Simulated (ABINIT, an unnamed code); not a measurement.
# Quasiparticle gap of In2S3 (R-3c) in ABINIT, part 3 of 3

Aim: the G0W0 gap of In2S3 (R-3c) on PBEsol, step by step.

ABINIT 10.8.3; PBEsol and many-body steps on it, plane waves. Known limits of the many-body steps: not at the basis limit; exchange with frozen shells missing; mesh may overstate the screening; no spin-orbit coupling; coarse k mesh.

So far. Step 3 (Bands along the symmetry lines): The gap is 0.450 eV, −0.020 eV from the run before at this level. Step 4 (Empty states on the mesh, 2×2×2 mesh, 264 bands): On this mesh the gap is 0.611 eV. The earlier step found 0.470 eV, so this mesh misses an edge.

**5. Screening, 2×2×2 mesh, 240 bands, screening to 119.7 eV**

The RPA dielectric matrix is built and inverted for each q.

This step: RPA screening on PBEsol, plane waves, norm-conserving pseudopotentials.

The input, run.abi:

```
acell 3*1.0 Angstrom
rprim 
  3.280500000020 1.893997558088 5.856666666700
  -3.280500000020 1.893997558088 5.856666666700
  0.000000000000 -3.787995116177 5.856666666700
ntypat 2
znucl 49 16
natom 10
typat 1 1 1 1 2 2 2 2 2 2
xred 
  0.355000000000 0.355000000000 0.355000000000
  0.145000000000 0.145000000000 0.145000000000
  0.645000000000 0.645000000000 0.645000000000
  0.855000000000 0.855000000000 0.855000000000
  0.560000000000 0.940000000000 0.250000000000
  0.250000000000 0.560000000000 0.940000000000
  0.940000000000 0.250000000000 0.560000000000
  0.440000000000 0.060000000000 0.750000000000
  0.750000000000 0.440000000000 0.060000000000
  0.060000000000 0.750000000000 0.440000000000
pp_dirpath "pseudos"
pseudos "In.upf, S.upf"
ecut 31
ngkpt 2 2 2
nshiftk 1
shiftk 0 0 0
kptopt 1
chksymbreak 0
istwfk *1
occopt 1
irdwfk 1
optdriver 3
nband 240
ecuteps 4.4
inclvkb 2
awtr 1
symchi 1
indata_prefix "in"
outdata_prefix "out"
tmpdata_prefix "tmp"
```

Command:

```console
$ OMP_NUM_THREADS=1 mpirun -n 4 abinit run.abi > log
```

Numbers of over 12 decimals in the logs are rounded to 6 here.

What it wrote:

```text
.Version 10.8.3 of ABINIT. v10.8.2 released Aug 2026.

 Symmetries : space group R-3 c (#167); Bravais hR (rhombohedral)
[... echo of the input left out ...]
== DATASET  1 ==================================================================
-   mpi_nproc: 4, omp_nthreads: 1 (-1 if OMP is not activated)

--- !DatasetInfo
iteration_state: {dtset: 1, }
dimensions: {natom: 10, nkpt: 4, mband: 240, nsppol: 1, nspinor: 1, nspden: 1, mpw: 12219, }
cutoff_energies: {ecut:  31.0, pawecutdg:  -1.0, }
electrons: {nelect:   8.80000000E+01, charge:   0.00000000E+00, occopt:   1.00000000E+00, tsmear:   1.00000000E-02, }

 SCREENING: Calculation of the susceptibility and dielectric matrices

 Based on a program developped by R.W. Godby, V. Olevano, G. Onida, and L. Reining.
 Incorporated in ABINIT by V. Olevano, G.-M. Rignanese, and M. Torrent.
.Using double precision arithmetic ; gwpc =  8

[... cell and pseudopotentials left out ...]
--------------------------------------------------------------------------------

 ==== K-mesh for the wavefunctions ====
 Number of points in the irreducible wedge :     4
[... list of points left out ...]
 Together with 12 symmetry operations and time-reversal symmetry
 yields     8 points in the full Brillouin Zone.

 ==== Q-mesh for the screening function ====
 Number of points in the irreducible wedge :     4
[... list of points left out ...]
 Together with 12 symmetry operations and time-reversal symmetry
 yields     8 points in the full Brillouin Zone.

 setmesh: FFT mesh size selected  =    48x   48x   48
          total number of points  =       110592

 vcoul_init : cutoff-mode = AUXILIARY_FUNCTION
 q-points for optical limit:   1
     1)      0.000010    0.000020    0.000030

- screening: taking advantage of time-reversal symmetry
- Maximum band index for partially occupied states nbvw = 44
- Remaining bands to be divided among processors   nbcw = 196
- Number of bands treated by each node ~49

 Number of electrons calculated from density =   88.0000; Expected =   88.0000
 average of density, n =  0.059726
 r_s =    1.5870
 omega_plasma =   23.5743 [eV]

 calculating chi0 at frequencies [eV] :
  1    0.000000E+00    0.000000E+00
  2    0.000000E+00    2.357426E+01

--------------------------------------------------------------------------------
  q-point number  1        q = ( 0.000000, 0.000000, 0.000000) [r.l.u.]
--------------------------------------------------------------------------------
[... chi0 elements left out ...]
 For q-point:  0.000010 0.000020 0.000030
  dielectric constant =  41.6368
  dielectric constant without local fields =  43.8151

  Average fulfillment of the sum rule on Im[epsilon] for q-point    1 :     64.03  [%]
[... wings left out ...]
  q-point number  2        q = ( 0.500000, 0.000000, 0.000000) [r.l.u.]
--------------------------------------------------------------------------------
[... chi0 elements left out ...]
  Average fulfillment of the sum rule on Im[epsilon] for q-point    2 :     69.95  [%]

 [... 2 further q-points ...]
```

Numbers from this step:

```
ε∞ with local fields, on this mesh, along the program's q direction : 41.64
the same without local fields                                       : 43.82
plasma frequency                                                    : 23.57 eV
plane waves in the screening matrix                                 : 665
```

Local fields lower ε∞ by 5 %. On a Γ-centred mesh this coarse the value itself is usually too large, while a short band sum pulls it down.

**6. Self-energy, 2×2×2 mesh, 240 bands, screening to 119.7 eV**

The self-energy is evaluated for the states that the input lists, and the levels follow from it, in one-shot runs by the linearised quasiparticle equation.

This step: G0W0 on PBEsol, plane waves, norm-conserving pseudopotentials.

run.abi, as its differences from that of step 5:

```diff
@@ -31,8 +31,17 @@
 irdwfk 1
-optdriver 3
+optdriver 4
 nband 240
+gwcalctyp 0
+ecutsigx 31
+symsigma 1
+nkptgw 2
+kptgw 
+  0.5000000000 0.0000000000 0.0000000000
+  0.0000000000 0.0000000000 0.0000000000
+bdgw 
+  43 46
+  43 46
 ecuteps 4.4
-inclvkb 2
-awtr 1
-symchi 1
+irdscr 1
+ppmodel 1
 indata_prefix "in"
```

What it wrote:

```text
.Version 10.8.3 of ABINIT. v10.8.2 released Aug 2026.

 Symmetries : space group R-3 c (#167); Bravais hR (rhombohedral)
[... echo of the input left out ...]
== DATASET  1 ==================================================================
-   mpi_nproc: 4, omp_nthreads: 1 (-1 if OMP is not activated)

--- !DatasetInfo
iteration_state: {dtset: 1, }
dimensions: {natom: 10, nkpt: 4, mband: 240, nsppol: 1, nspinor: 1, nspden: 1, mpw: 12219, }
cutoff_energies: {ecut:  31.0, pawecutdg:  -1.0, }
electrons: {nelect:   8.80000000E+01, charge:   0.00000000E+00, occopt:   1.00000000E+00, tsmear:   1.00000000E-02, }

 SIGMA: Calculation of the GW corrections

 Based on a program developped by R.W. Godby, V. Olevano, G. Onida, and L. Reining.
 Incorporated in ABINIT by V. Olevano, G.-M. Rignanese, and M. Torrent.
.Using double precision arithmetic ; gwpc =  8

[... cell and pseudopotentials left out ...]
--------------------------------------------------------------------------------

 ==== K-mesh for the wavefunctions ====
 Number of points in the irreducible wedge :     4
[... list of points left out ...]
 Together with 12 symmetry operations and time-reversal symmetry
 yields     8 points in the full Brillouin Zone.

 ==== Q-mesh for screening function ====
 Number of points in the irreducible wedge :     4
[... list of points left out ...]
 Together with 12 symmetry operations and time-reversal symmetry
 yields     8 points in the full Brillouin Zone.

 vcoul_init : cutoff-mode = AUXILIARY_FUNCTION
 q-points for optical limit:   1
     1)      0.000010    0.000020    0.000030
 setmesh: FFT mesh size selected  =    72x   72x   72
          total number of points  =       373248

 Number of electrons calculated from density =   88.0000; Expected =   88.0000
 average of density, n =  0.059726
 r_s =    1.5870
 omega_plasma =   23.5743 [eV]

 === KS Band Gaps ===
  >>>> For spin  1
   Minimum direct gap =   0.6855 [eV], located at k-point      :   0.0000  0.0000  0.0000
   Fundamental gap    =   0.6104 [eV], Top of valence bands at :   0.5000  0.0000  0.0000
                                       Bottom of conduction at :   0.0000  0.0000  0.0000
 SIGMA fundamental parameters:
 PLASMON POLE MODEL  1
 number of plane-waves for SigmaX                12219
 number of plane-waves for SigmaC and W            665
 number of plane-waves for wavefunctions         12219
 number of bands                                   240
 number of independent spin polarizations            1
 number of spinorial components                      1
 number of k-points in IBZ                           4
 number of q-points in IBZ                           4
 number of symmetry operations                      12
 number of k-points in BZ                            8
 number of q-points in BZ                            8
 number of frequencies for dSigma/dE                 9
 frequency step for dSigma/dE [eV]                0.25
 number of omega for Sigma on real axis              0
 max omega for Sigma on real axis  [eV]           0.00
 zcut for avoiding poles [eV]                     0.10

 EPSILON^-1 parameters (SCR file):
 dimension of the eps^-1 matrix on file            665
 dimension of the eps^-1 matrix used               665
 number of plane-waves for wavefunctions         12219
 number of bands                                   240
 number of q-points in IBZ                           4
 number of frequencies                               2
 number of real frequencies                          1
 number of imag frequencies                          1

 matrix elements of self-energy operator (all in [eV])

 Perturbative Calculation

--- !SelfEnergy_ee
iteration_state: {dtset: 1, }
kpoint     : [   0.500,    0.000,    0.000, ]
spin       : 1
KS_gap     :    2.398
QP_gap     :    2.865
Delta_QP_KS:    0.468
data: !SigmaeeData |
     Band     E0 <VxcDFT>   SigX SigC(E0)      Z dSigC/dE  Sig(E)    E-E0       E
       43   4.173 -13.255 -15.488   2.293   0.769  -0.300 -13.209   0.046   4.219
       44   4.173 -13.255 -15.488   2.293   0.769  -0.300 -13.209   0.046   4.219
       45   6.570 -12.226  -8.492  -3.086   0.793  -0.260 -11.712   0.514   7.084
       46   6.570 -12.226  -8.492  -3.086   0.793  -0.260 -11.712   0.514   7.084

--- !SelfEnergy_ee
iteration_state: {dtset: 1, }
kpoint     : [   0.000,    0.000,    0.000, ]
spin       : 1
KS_gap     :    0.685
QP_gap     :    1.245
Delta_QP_KS:    0.560
data: !SigmaeeData |
     Band     E0 <VxcDFT>   SigX SigC(E0)      Z dSigC/dE  Sig(E)    E-E0       E
       43   4.098 -13.116 -15.484   2.352   0.768  -0.302 -13.129  -0.013   4.085
       44   4.098 -13.116 -15.484   2.352   0.768  -0.302 -13.129  -0.013   4.085
       45   4.783 -12.975  -9.150  -3.139   0.797  -0.254 -12.428   0.547   5.330
       46   6.558 -12.534  -9.099  -2.855   0.787  -0.270 -12.077   0.457   7.014

== END DATASET(S) ==============================================================
================================================================================

 -outvars: echo values of variables after computation  --------
           etotal      0.0000000000E+00
            nband         240
             nkpt           4
          spgroup         167
 [... the other variables as echoed above ...]

 Calculation completed.
```

This step gave:

| Quantity | Value |
| --- | --- |
| G0W0 gap on the points computed | 1.111 eV |
| starting gap on the mesh | 0.6106 eV |
| k of the valence top | 0.5, 0, 0 |
| k of the conduction bottom | 0, 0, 0 |
| Z at the valence top | 0.769 |
| Z at the conduction bottom | 0.797 |
| least direct G0W0 gap on the computed points | 1.245 eV |

The gap on the mesh goes from 0.61 eV to 1.11 eV, a correction of +0.50 eV. The start differs from the 0.47 eV found before because the two sample other k points.

Limits: finite bands, cutoff and mesh; exchange with frozen shells missing; no spin-orbit coupling; coarse k mesh. v1 is the top filled band, c1 the lowest empty one. The levels before and after the correction (eV, zero at the valence-band top of each column):

|  | conduction bottom | valence top |
| --- | --- | --- |
| Kohn-Sham | 0.61 | 0.00 |
| G0W0 | 1.11 | 0.00 |

|  | level | energy (eV) |
| --- | --- | --- |
| Kohn-Sham | (0.5 0 0) v2-v1 | 0.000 |
| Kohn-Sham | (0.5 0 0) c1-c2 | 2.398 |
| Kohn-Sham | Γ v2-v1 | -0.075 |
| Kohn-Sham | Γ c1 | 0.611 |
| Kohn-Sham | Γ c2 | 2.385 |
| G0W0 | (0.5 0 0) v2-v1 | 0.000 |
| G0W0 | (0.5 0 0) c1-c2 | 2.865 |
| G0W0 | Γ v2-v1 | -0.134 |
| G0W0 | Γ c1 | 1.111 |
| G0W0 | Γ c2 | 2.795 |

**8. Results**

| Quantity | Value |
| --- | --- |
| PBEsol gap | 0.45 eV, indirect |
| G0W0 gap on the mesh | 1.11 eV |
| G0W0 gap over the zone (rigid shift) | 0.95 eV |
| GW settings | 2×2×2 mesh, 240 bands, screening to 119.7 eV, Godby-Needs plasmon pole |
| known limits | not at the basis limit; exchange with frozen shells missing; mesh may overstate the screening; no spin-orbit coupling; coarse k mesh |

**Reading.** G0W0 moves the gap on the mesh from 0.61 eV to 1.11 eV (+0.50 eV), with Z of 0.77 and 0.80 at the edges. The mesh misses the band edges by 0.16 eV in all; a rigid shift gives 0.95 eV for the zone. Local fields lower the RPA ε∞ on this mesh from 43.82 to 41.64; a Γ-centred mesh this coarse tends to raise both, most where the direct gap is narrow, while a short band sum lowers them. Only 2 of the mesh's irreducible points were corrected, so a valley elsewhere could overtake. Bands and cutoff are finite, so the gap is not at the basis limit. The miss can reach some tenths of an eV and take either sign; the mesh is an error of its own. In the G0W0 run levels were corrected at 2 k points alone, so a gap called «on the mesh» is the least over those, and an edge elsewhere would be missed. A denser mesh or path gives a starting gap of 0.45 eV: the GW mesh misses a band edge, so its gaps are not the fundamental one. The 2×2×2 mesh is coarse for this cell, which bears on the long-range parts of exchange and screening. The norm-conserving file of at least one element keeps a d shell over frozen s and p shells of the same row. Exchange with those shells is missing from the self-energy, an error of 0.3 to 0.9 eV in cases checked, whose sign depends on which edge lies on those atoms. The RPA ε∞ on this mesh reaches over 25; with a narrow direct gap a coarse mesh can overstate it, and the correction is then too small. The many-body steps are scalar-relativistic: spin-orbit coupling is not in them.

[Paths, hosts, dates, memory and timing lines, banners, echoed tables and standing remarks are left out of the program output.]

[Logs are printed without paths, hosts, clocks, repeated set-up lines and the standing remarks that a program may print on its own settings, such as how far it seeks lower states.]

[Runs of the session that timed out or met a known fault of the program may be left out.]

[Hosts, paths, dates, database ids (printed as entryN), source tags and the programs' standing remarks are cut or masked in the printed files.]

[G0W0 gaps are taken among the corrected bands and points alone; a level outside them can change the order at an edge.]

[Where the unnamed code stands beside ABINIT at settings called matched, ABINIT's density can come from a denser mesh and the files from another edition; pairs whose starting gaps differed by over 0.03 eV were left out, so agreement reads better than it is.]
